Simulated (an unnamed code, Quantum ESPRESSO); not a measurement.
# Mode couplings of LuPd3 (Pm-3m) in a second program

What λ does ph.x give for LuPd3 (Pm-3m), and how does it hang on the broadening?

Main program and level: the unnamed code and Quantum ESPRESSO 7.5; DFT PBEsol, scalar-relativistic, plane waves, PAW; PAW set soft_1, in the first sound run; inputs show where later runs differ.

In doubt: a PseudoDojo file used here is known to give poor structures and forces (step 3), which bears on pressures, cells, forces and phonons.

### 1. The structure

It takes space group Pm-3m (No. 221, cubic). The conventional cell has a = 4.029 Å, b = 4.029 Å, c = 4.029 Å, α = 90.00°, β = 90.00°, γ = 90.00°. Lu has 12 Pd at 2.85 Å nearest. Pd has 4 Lu at 2.85 Å and 8 Pd at 2.85 Å nearest. Farther neighbours are not listed.

### 2. Relaxation

The structure is brought to rest under this functional.

Input file input.yaml:

```yaml
crystal:
  lattice:
    - [4.029, 0.0, 0.0]
    - [0.0, 4.029, 0.0]
    - [0.0, 0.0, 4.029]
  atoms:
    - { symbol: Lu, position: [0.0, 0.0, 0.0] }
    - { symbol: Pd, position: [0.0, 0.5, 0.5] }
    - { symbol: Pd, position: [0.5, 0.0, 0.5] }
    - { symbol: Pd, position: [0.5, 0.5, 0.0] }
kpoints:
  mp_grid: { grid: [8, 8, 8] }
hamiltonian:
  xc: pbesol
  pseudopotentials: { kind: paw, paw: { folder: soft_1 }, xc_functional: pbe }
scf:
  occupations: { method: gaussian, width: 0.1 }
output:
  forces: true
  stress: true
  eigenvalues: true
relax:
  adjacent_minimum: "off"
  f_tol: 0.005
  max_steps: 80
  cell: { stress_tol: 0.05 }
```

On the command line:

```sh
$ dft run input.yaml --threads 4 --pin off --max-ram 20480MiB --backend cpu --events-out ev --progress --plain --runs-dir out
```

Numbers of over 12 decimals in the logs are rounded to 6 here.

Output:

```text
[the first part of the log is left out]
  E_aug_tail   = 0.000634  (compensation charges beyond the density's cutoff)
  E_ewald      = -12968.129958
  E_core_change = 2.099460  (= ΣΔE_core)
  E_smearing   = -0.011139  (= −TS)
  E_closure    = 0.000000  (closes the sum)
  Σ components = -35335.788447   (vs F -35335.788447, Δ=0.00e0)
--- Forces (eV/Å), atoms counted from 1 ---
  atom   1  Lu    -0.00000000     0.00000000    -0.00000000
  atom   2  Pd    -0.00000000     0.00000000     0.00000000
  atom   3  Pd     0.00000000     0.00000000     0.00000000
  atom   4  Pd     0.00000000     0.00000000    -0.00000000
  max |Σ_I F_I| component: 7.57e-29 eV/Å
--- Stress (GPa, compression-positive) ---
       -0.031030      -0.000000       0.000000
        0.000000      -0.031030      -0.000000
        0.000000      -0.000000      -0.031030
  P = ⅓ Tr σ = -0.0310 GPa (-0.310 kbar)
--- Band table (eV; the first three rows and the last of 35) ---
  k-point 0: bands = ["-64.5095", "-64.4737", "-64.4737", "-35.7029", "-30.3523", "-30.3523", "-30.3523", "-30.2702", "-30.2702", "-30.2702", "-30.1046", "-30.1046", "-30.1046", "-6.4284", "-6.4284", "-6.4284", "12.4603", "14.4836", "14.4836", "14.5891", "14.9035", "14.9035", "14.9035", "15.5373", "15.5373", "15.5373", "15.5496", "15.5496", "15.5496", "15.5540", "17.1118", "17.1118", "17.1118", "18.4571", "18.4571", "19.0220", "19.4712", "19.4712", "19.4712", "22.9760", "22.9760", "22.9760", "23.5501", "23.5501", "26.1397", "26.1397", "26.1397", "30.6823"]
  k-point 1: bands = ["-64.5082", "-64.4749", "-64.4737", "-35.7031", "-30.3484", "-30.3484", "-30.3460", "-30.2714", "-30.2714", "-30.2705", "-30.1109", "-30.1074", "-30.1074", "-6.4422", "-6.4300", "-6.4300", "12.6614", "14.5721", "14.6107", "14.6876", "14.9519", "15.0030", "15.0030", "15.5320", "15.5320", "15.5364", "15.5560", "15.5560", "15.5604", "15.5676", "17.0305", "17.1747", "17.1747", "18.3552", "18.4735", "18.9170", "19.1333", "19.1333", "19.4715", "21.7675", "22.9737", "22.9737", "23.4359", "24.1339", "26.0886", "26.2261", "26.2261", "29.9455"]
  k-point 2: bands = ["-64.5049", "-64.4782", "-64.4737", "-35.7036", "-30.3376", "-30.3376", "-30.3290", "-30.2752", "-30.2752", "-30.2713", "-30.1278", "-30.1144", "-30.1144", "-6.4754", "-6.4340", "-6.4340", "13.2335", "14.7780", "14.9486", "14.9578", "15.0736", "15.2671", "15.2671", "15.5209", "15.5209", "15.5377", "15.6013", "15.6027", "15.6027", "15.6225", "16.8074", "17.3174", "17.3174", "18.0827", "18.4034", "18.4034", "18.4779", "18.6491", "19.4722", "20.0873", "22.6881", "22.6881", "23.1474", "24.3113", "25.9732", "26.8173", "26.8173", "28.9321"]
  k-point 34: bands = ["-64.4855", "-64.4855", "-64.4855", "-35.6998", "-30.3748", "-30.3748", "-30.3748", "-30.3259", "-30.2004", "-30.2004", "-30.2004", "-30.0730", "-30.0730", "-6.4768", "-6.4768", "-6.4768", "14.5476", "14.6412", "14.6412", "14.6412", "15.5249", "15.5411", "15.5411", "15.5411", "15.5527", "15.5527", "15.5527", "16.5205", "16.5205", "16.5205", "17.2316", "17.2316", "17.2316", "17.4763", "17.4763", "19.1365", "19.1365", "19.1365", "20.2286", "20.9863", "20.9863", "20.9863", "22.4763", "22.4763", "22.4763", "25.8006", "25.8006", "28.0506"]
--- Relaxed structure (3 steps of the walk, 2 accepted, 1 SCFs on fresh bases) ---
  F+E_penalty+E_count = -35335.78844678 eV   max|allowed force component| = 6.626e-29 eV/Å   (the final SCF, on the basis selected at the relaxed cell)
  cell:  # Å, volume = 64.8485 Å³
    - [4.017600, 0, 0]
    - [0, 4.017600, 0.0]
    - [0.0, 0.0, 4.017600]
  atoms:
    - { symbol: Lu, position: [0, 0, 0] }
    - { symbol: Pd, position: [0, 0.500000, 0.500000] }
    - { symbol: Pd, position: [0.500000, 0, 0.500000] }
    - { symbol: Pd, position: [0.500000, 0.500000, 0] }
```

Wall time 11 s (4 threads of Arm Neoverse V1, shared host); peak memory 0.45 GiB; 40 s of CPU time.

Step by step:

| step | energy less that of the first step (eV) | largest force component (eV/Å) | pressure (GPa) | volume (Å³) |
| --- | --- | --- | --- | --- |
| 1 | 0.0000 | 0.0000 | -1.35 | 65.40 |
| 2 | 0.0020 | 0.0000 | 2.01 | 64.04 |
| 3 | -0.0026 | 0.0000 | -0.03 | 64.85 |
| 4 | -0.0024 | 0.0000 | -0.03 | 64.85 |

The log counts 1 steps on a newly chosen plane-wave basis, not all of them marked here; energy and pressure can jump at such steps. Relaxation step 2 was tried and not accepted.

| conventional cell, symmetrised | before | after | change |
| --- | --- | --- | --- |
| a (Å) | 4.029 | 4.018 | -0.3 % |
| b (Å) | 4.029 | 4.018 | -0.3 % |
| c (Å) | 4.029 | 4.018 | -0.3 % |
| volume (Å³/atom) | 16.35 | 16.21 | -0.8 % |

This step gave:

```yaml
pressure: -0.03103 GPa
volume_per_atom: 16.21 Å³/atom
metallic_on_mesh: yes
gap_on_the_k_mesh: 0 eV
```

The largest force is now zero by symmetry and the largest stress component 0.031 GPa, small enough for phonons.

### 3. Deformation potentials: PseudoDojo files, cutoff 1360.57 eV, Fermi–Dirac smearing of 0.1 eV

The exported deformation potentials allow the same Gaussian double-delta sums that other programs print.

This step: DFT PBEsol, scalar-relativistic, plane waves, PseudoDojo norm-conserving pseudopotentials (unnamed code).

Input file input.yaml:

```yaml
crystal:
  lattice:
    - [4.0175996636, 0.0, 0.0]
    - [0.0, 4.0175996636, 0.0]
    - [0.0, 0.0, 4.0175996636]
  atoms:
    - { symbol: Lu, position: [0.0, 0.0, 0.0] }
    - { symbol: Pd, position: [0.0, 0.5, 0.5] }
    - { symbol: Pd, position: [0.5, 0.0, 0.5] }
    - { symbol: Pd, position: [0.5, 0.5, 0.0] }
kpoints:
  mp_grid: { grid: [6, 6, 6] }
hamiltonian:
  xc: pbesol
  pseudopotentials: { kind: nc, accuracy: standard }
scf:
  occupations: { method: fermi_dirac, width: 0.1 }
  n_extra_bands: 22
output:
  eigenvalues: true
basis:
  ecutwfc: 1360.569
phonons:
  method: dfpt
  qmesh: [2, 2, 2]
  temperatures: { t_max: 1000, t_step: 50 }
  qpath:
    path:
      - [[0.0, 0.0, 0.0], [0.0, 0.5, 0.0], [0.5, 0.5, 0.0], [0.0, 0.0, 0.0], [0.5, 0.5, 0.5], [0.0, 0.5, 0.0]]
      - [[0.5, 0.5, 0.5], [0.5, 0.5, 0.0]]
    npoints: 10
  electron_phonon_deformation_potentials: { window_half_width: 2.5 }
```

Output:

```text
Warning: basis.ecutwfc = 1360.569 eV is below the records' recommended 1360.569312 eV, and the density's cutoff is lower with it unless basis.ecutrho_ratio is high enough to keep the records' density cutoff: compare with a run at a higher cutoff
[...]
Crystal: 4 atoms, lattice volume = 64.849 Å³
Basis set: ecut = 1360.569 eV, 7441 PW (Γ), exchange–correlation on 100×100×100 points (8 copies of the dense FFT grid, shifted against one another)
Bands: 62, of which v1, the nominal top of the filled ones, is band 40 counted from 1 (39 counted from 0)
Symmetry: 48 space group operations
k-points: 20 of 216
[...]
SCF iter   1: F=—  HF=-17747.571113 eV  |F-HF|=—  |Δ(HF+E_count)|=         —  Δρ=4.53e-1  dr2=2.38e2  ethr=3.10e-3  ⟨swp⟩=9.2  Hψ=6970  notcnv=0  defer=45
[...]
SCF iter  17: F=-17719.414863 eV  HF=-17719.414863 eV  |F-HF|=3.64e-12  |Δ(HF+E_count)|=  3.64e-12  Δρ=2.97e-8  dr2=5.01e-13  ethr=1.00e-12  ⟨swp⟩=7.9  Hψ=5689  notcnv=0
SCF 1 converged in 17 iterations: F = -17719.414863 eV  dr2 = 5.01e-13
phonons: the bands overlap, so this run is a metal and interpolates without the dipole-dipole term. If the crystal is really an insulator or semiconductor, its LO-TO splitting is missing
NSCF: frozen V_eff on 20 k-points
[...]
DFPT response loops at q = (0, 0, 0) (fractional): preconditioner auto → Kerker (q_TF=auto, 2.820 Å⁻¹) (partly filled bands, converged f_vac=0.000); β = 1.00, the filter's whole step (`scf.mixing.beta` (0.50) is not read by the response loops under this deck's `scf.mixing.preconditioner`; to damp them name `kerker` or `kerker_dos`, under which they read `scf.mixing.beta`, and type it under 1.00, their step now; both keys bind the ground state too); Anderson in place of MSR1; while a model of the screening serves, it and β = 1 on shorter waves in the place of filter and β
[...]
SCF converged after 17 iterations
Free energy (F): -17719.414863 eV
[...]
Internal energy: -17719.318807 eV  (E = F + TS)
E sigma→0 (E₀):  -17719.366835 eV
Entropy (-TS):   -0.096056 eV (-24.014 meV/atom)
Fermi energy:    19.953959 eV
[...]
--- Band table (eV; the first three rows and the last of 20) ---
  k-point 0: bands = [... 36 lower, 20.0154, 20.0154, 20.0154, 23.5430, 23.5430, 23.5430, 24.1105, 24.1105, ... 18 higher]
  k-point 1: bands = [... 36 lower, 19.4574, 19.4574, 20.0159, 21.7757, 23.4874, 23.4874, 23.9151, 24.8176, ... 18 higher]
  k-point 2: bands = [... 36 lower, 18.8298, 19.1448, 19.5997, 20.0170, 22.9443, 22.9443, 23.5005, 24.8074, ... 18 higher]
  k-point 19: bands = [... 36 lower, 19.6814, 19.6814, 20.7956, 21.5493, 21.5493, 21.5493, 23.0322, 23.0322, ... 18 higher]
--- Phonons (Γ-DFPT): 3 representative perturbations + reference (Σ response iterations 16) ---
  ASR residual: 9.653e-5 → 0.000e0 eV/Å²; symmetrization residual: 5.723e-7 eV/Å²
  ASR residual per site (eV/Å²): 5.58e-6 9.65e-5 9.65e-5 9.65e-5
  Γ frequencies (cm⁻¹): 0.00 0.00 0.00 116.03 116.03 116.03 142.05 142.05 142.05 184.46 184.46 184.46
--- Phonons (arbitrary-q DFPT): 4 irreducible q on the 2×2×2 mesh ---
  q = [0.0000, 0.0000, 0.0000] (star 1, of the zone-centre solve; hermiticity 1.50e-7, symmetrization 1.00e-13): -0.00 -0.00 0.00 116.03 116.03 116.03 142.05 142.05 142.05 184.46 184.46 184.46
  q = [0.0000, 0.0000, -0.5000] (star 3, 7 solved perturbations in 208 linear systems a pass and spin channel, the states on 40 of 216 k-point pairs; hermiticity 9.79e-8, symmetrization 1.42e-12): 84.20 84.20 101.54 101.54 123.66 135.55 139.74 148.28 150.75 150.75 165.76 165.76
[...]
sum rule: each row above includes the acoustic sum rule's correction from the zone centre's row sums; it moved no ω² by more than (0.50 cm⁻¹)²
  mesh force constants: q→R imaginary residual 1.54e-17; ASR residual 9.653e-5 → 0.000e0 eV/Å²; symmetrization residual 1.332e-14 eV/Å²
  interpolated dispersion: 62 rows × 12 modes
  density of states and harmonic sums: on the 16×16×16 q-mesh, interpolated from the force constants of a 2×2×2 supercell (no non-analytic term)
  largest difference from the sums on the solved wave vectors: F 9.16e-2 eV, S 1.24e-4 and C_V 3.23e-5 eV/K
  zero-point energy: 0.094677 eV/cell   skipped modes (ω ≤ 0): 3   left out of the sums: 6.10e-5 of the cell's modes: C_V's classical limit lies that fraction below 3 k_B per atom; for a crystal, a wire or a layer, F and S can be off by more, and a phonons.interpolated_qmesh denser along its periods is the remedy for the sampling
Electron–phonon deformation potentials of 4 wavevectors written to <dir>
```

Wall time 9.1 min (4 threads); peak memory 4.4 GiB.

The column dr2 measures how far the density is from self-consistency, as an energy; F and HF (Harris–Foulkes) agree once it is small.

Numbers from this step:

| Item | Value |
| --- | --- |
| zero point energy | 0.09468 eV/cell |
| share of imaginary modes in the plain interpolation between solved wavevectors | 0 |
| highest frequency, solved or plainly interpolated | 195.1 cm⁻¹ |
| Debye temperature (second moment) | 245 K |

Allen's double-delta sum on the run's k mesh, delta = exp(-(x/sigma)^2)/(sigma sqrt(pi)); at the zone centre the sum is no linewidth. Double-delta sums, the first 40 of 48 rows:

| q1 | q2 | q3 | star | mode | omega (meV) | lambda_q, sigma 0.05 eV | lambda_q, sigma 0.1 eV | lambda_q, sigma 0.2 eV | lambda_q, sigma 0.3 eV | lambda_q, sigma 0.4 eV | half width at sigma 0.2 (meV) | <D²> at sigma 0.2 ((eV/Å)²) | nesting at sigma 0.2 (1/eV²) |
| --- | --- | --- | --- | --- | --- | --- | --- | --- | --- | --- | --- | --- | --- |
| 0 | 0 | 0 | 1 | 1 | -5.53e-7 | - | - | - | - | - | 9.93e-7 | 9.19e-6 | 4.069 |
| 0 | 0 | 0 | 1 | 2 | -1.23e-7 | - | - | - | - | - | 9.93e-7 | 9.19e-6 | 4.069 |
| 0 | 0 | 0 | 1 | 3 | 3.12e-7 | - | - | - | - | - | 9.93e-7 | 9.19e-6 | 4.069 |
| 0 | 0 | 0 | 1 | 4 | 14.39 | 4.38e-14 | 6.78e-6 | 2.56e-4 | 3.60e-4 | 4.85e-4 | 2.63e-4 | 0.002429 | 4.069 |
| 0 | 0 | 0 | 1 | 5 | 14.39 | 4.38e-14 | 6.78e-6 | 2.56e-4 | 3.60e-4 | 4.85e-4 | 2.63e-4 | 0.002429 | 4.069 |
| 0 | 0 | 0 | 1 | 6 | 14.39 | 4.38e-14 | 6.78e-6 | 2.56e-4 | 3.60e-4 | 4.85e-4 | 2.63e-4 | 0.002429 | 4.069 |
| 0 | 0 | 0 | 1 | 7 | 17.61 | 1.95e-12 | 2.89e-4 | 0.01147 | 0.01674 | 0.01741 | 0.01763 | 0.163 | 4.069 |
| 0 | 0 | 0 | 1 | 8 | 17.61 | 1.95e-12 | 2.89e-4 | 0.01147 | 0.01674 | 0.01741 | 0.01763 | 0.163 | 4.069 |
| 0 | 0 | 0 | 1 | 9 | 17.61 | 1.95e-12 | 2.89e-4 | 0.01147 | 0.01674 | 0.01741 | 0.01763 | 0.163 | 4.069 |
| 0 | 0 | 0 | 1 | 10 | 22.87 | 1.38e-15 | 8.28e-7 | 5.89e-5 | 1.59e-4 | 2.90e-4 | 1.53e-4 | 0.001411 | 4.069 |
| 0 | 0 | 0 | 1 | 11 | 22.87 | 1.38e-15 | 8.28e-7 | 5.89e-5 | 1.59e-4 | 2.90e-4 | 1.53e-4 | 0.001411 | 4.069 |
| 0 | 0 | 0 | 1 | 12 | 22.87 | 1.38e-15 | 8.28e-7 | 5.89e-5 | 1.59e-4 | 2.90e-4 | 1.53e-4 | 0.001411 | 4.069 |
| 0 | 0 | -0.5 | 3 | 1 | 10.44 | 0.03029 | 0.03648 | 0.02797 | 0.02434 | 0.02128 | 0.0151 | 0.1976 | 2.876 |
| 0 | 0 | -0.5 | 3 | 2 | 10.44 | 0.03029 | 0.03648 | 0.02797 | 0.02434 | 0.02128 | 0.0151 | 0.1976 | 2.876 |
| 0 | 0 | -0.5 | 3 | 3 | 12.59 | 0.002138 | 0.004956 | 0.008993 | 0.007914 | 0.006938 | 0.007063 | 0.09241 | 2.876 |
| 0 | 0 | -0.5 | 3 | 4 | 12.59 | 0.002138 | 0.004956 | 0.008993 | 0.007914 | 0.006938 | 0.007063 | 0.09241 | 2.876 |
| 0 | 0 | -0.5 | 3 | 5 | 15.33 | 0.03115 | 0.05038 | 0.03377 | 0.02764 | 0.02838 | 0.03933 | 0.5146 | 2.876 |
| 0 | 0 | -0.5 | 3 | 6 | 16.81 | 0.05187 | 0.09135 | 0.07354 | 0.05357 | 0.04133 | 0.1029 | 1.347 | 2.876 |
| 0 | 0 | -0.5 | 3 | 7 | 17.33 | 0.08862 | 0.1085 | 0.05805 | 0.03663 | 0.02634 | 0.08635 | 1.13 | 2.876 |
| 0 | 0 | -0.5 | 3 | 8 | 18.38 | 0.01116 | 0.0134 | 0.01237 | 0.01172 | 0.01035 | 0.02072 | 0.2711 | 2.876 |
| 0 | 0 | -0.5 | 3 | 9 | 18.69 | 0.008576 | 0.01185 | 0.01192 | 0.01006 | 0.008727 | 0.02063 | 0.2699 | 2.876 |
| 0 | 0 | -0.5 | 3 | 10 | 18.69 | 0.008576 | 0.01185 | 0.01192 | 0.01006 | 0.008727 | 0.02063 | 0.2699 | 2.876 |
| 0 | 0 | -0.5 | 3 | 11 | 20.55 | 0.01057 | 0.01294 | 0.009672 | 0.007612 | 0.007352 | 0.02024 | 0.2648 | 2.876 |
| 0 | 0 | -0.5 | 3 | 12 | 20.55 | 0.01057 | 0.01294 | 0.009672 | 0.007612 | 0.007352 | 0.02024 | 0.2648 | 2.876 |
| 0 | -0.5 | -0.5 | 3 | 1 | 11.05 | 0.07369 | 0.02056 | 0.01481 | 0.01681 | 0.0166 | 0.008957 | 0.1193 | 2.827 |
| 0 | -0.5 | -0.5 | 3 | 2 | 11.05 | 0.07369 | 0.02056 | 0.01481 | 0.01681 | 0.0166 | 0.008957 | 0.1193 | 2.827 |
| 0 | -0.5 | -0.5 | 3 | 3 | 11.58 | 0.01335 | 0.07275 | 0.04551 | 0.04058 | 0.04047 | 0.03024 | 0.4026 | 2.827 |
| 0 | -0.5 | -0.5 | 3 | 4 | 13.12 | 7.58e-4 | 0.007061 | 0.02302 | 0.02198 | 0.01834 | 0.01964 | 0.2615 | 2.827 |
| 0 | -0.5 | -0.5 | 3 | 5 | 13.81 | 2.24e-10 | 6.20e-6 | 1.96e-4 | 6.12e-4 | 0.001184 | 1.85e-4 | 0.00246 | 2.827 |
| 0 | -0.5 | -0.5 | 3 | 6 | 16.73 | 0.2698 | 0.1006 | 0.05289 | 0.03934 | 0.03141 | 0.07333 | 0.9763 | 2.827 |
| 0 | -0.5 | -0.5 | 3 | 7 | 16.73 | 0.2698 | 0.1006 | 0.05289 | 0.03934 | 0.03141 | 0.07333 | 0.9763 | 2.827 |
| 0 | -0.5 | -0.5 | 3 | 8 | 16.76 | 3.62e-13 | 8.81e-5 | 0.004956 | 0.007635 | 0.007819 | 0.006901 | 0.09187 | 2.827 |
| 0 | -0.5 | -0.5 | 3 | 9 | 19.79 | 0.00568 | 0.004659 | 0.00519 | 0.005945 | 0.005934 | 0.01007 | 0.134 | 2.827 |
| 0 | -0.5 | -0.5 | 3 | 10 | 19.79 | 0.00568 | 0.004659 | 0.00519 | 0.005945 | 0.005934 | 0.01007 | 0.134 | 2.827 |
| 0 | -0.5 | -0.5 | 3 | 11 | 20.81 | 0.2373 | 0.09898 | 0.04485 | 0.02716 | 0.02043 | 0.09621 | 1.281 | 2.827 |
| 0 | -0.5 | -0.5 | 3 | 12 | 21.26 | 0.108 | 0.05984 | 0.03359 | 0.02213 | 0.01731 | 0.07526 | 1.002 | 2.827 |
| -0.5 | -0.5 | -0.5 | 1 | 1 | 9.404 | 0.02798 | 0.03251 | 0.01575 | 0.01077 | 0.009324 | 0.006899 | 0.09874 | 2.63 |
| -0.5 | -0.5 | -0.5 | 1 | 2 | 9.404 | 0.02798 | 0.03251 | 0.01575 | 0.01077 | 0.009324 | 0.006899 | 0.09874 | 2.63 |
| -0.5 | -0.5 | -0.5 | 1 | 3 | 9.404 | 0.02798 | 0.03251 | 0.01575 | 0.01077 | 0.009324 | 0.006899 | 0.09874 | 2.63 |
| -0.5 | -0.5 | -0.5 | 1 | 4 | 11.39 | 0.003424 | 0.004627 | 0.01521 | 0.02596 | 0.03284 | 0.009775 | 0.1399 | 2.63 |

Mean over the q mesh without its centre; few wavevectors enter, so none of the widths can be taken as converged. Coupling constant λ, lambda against Gaussian width:

| Gaussian width (eV) | coupling constant λ, lambda |
| --- | --- |
| 0.050 | 0.595 |
| 0.100 | 0.404 |
| 0.200 | 0.287 |
| 0.300 | 0.237 |
| 0.400 | 0.209 |

Among the solved wavevectors the lowest mode, translations apart, is 75.8 cm⁻¹, so these are real on this k mesh.

[end of part 1 of 2]

[Logs are printed without paths, hosts, clocks, repeated set-up lines and the standing remarks that a program may print on its own settings, such as how far it seeks lower states.]

[Hosts, paths, dates, database ids (printed as entryN), source tags and the programs' standing remarks are cut or masked in the printed files.]
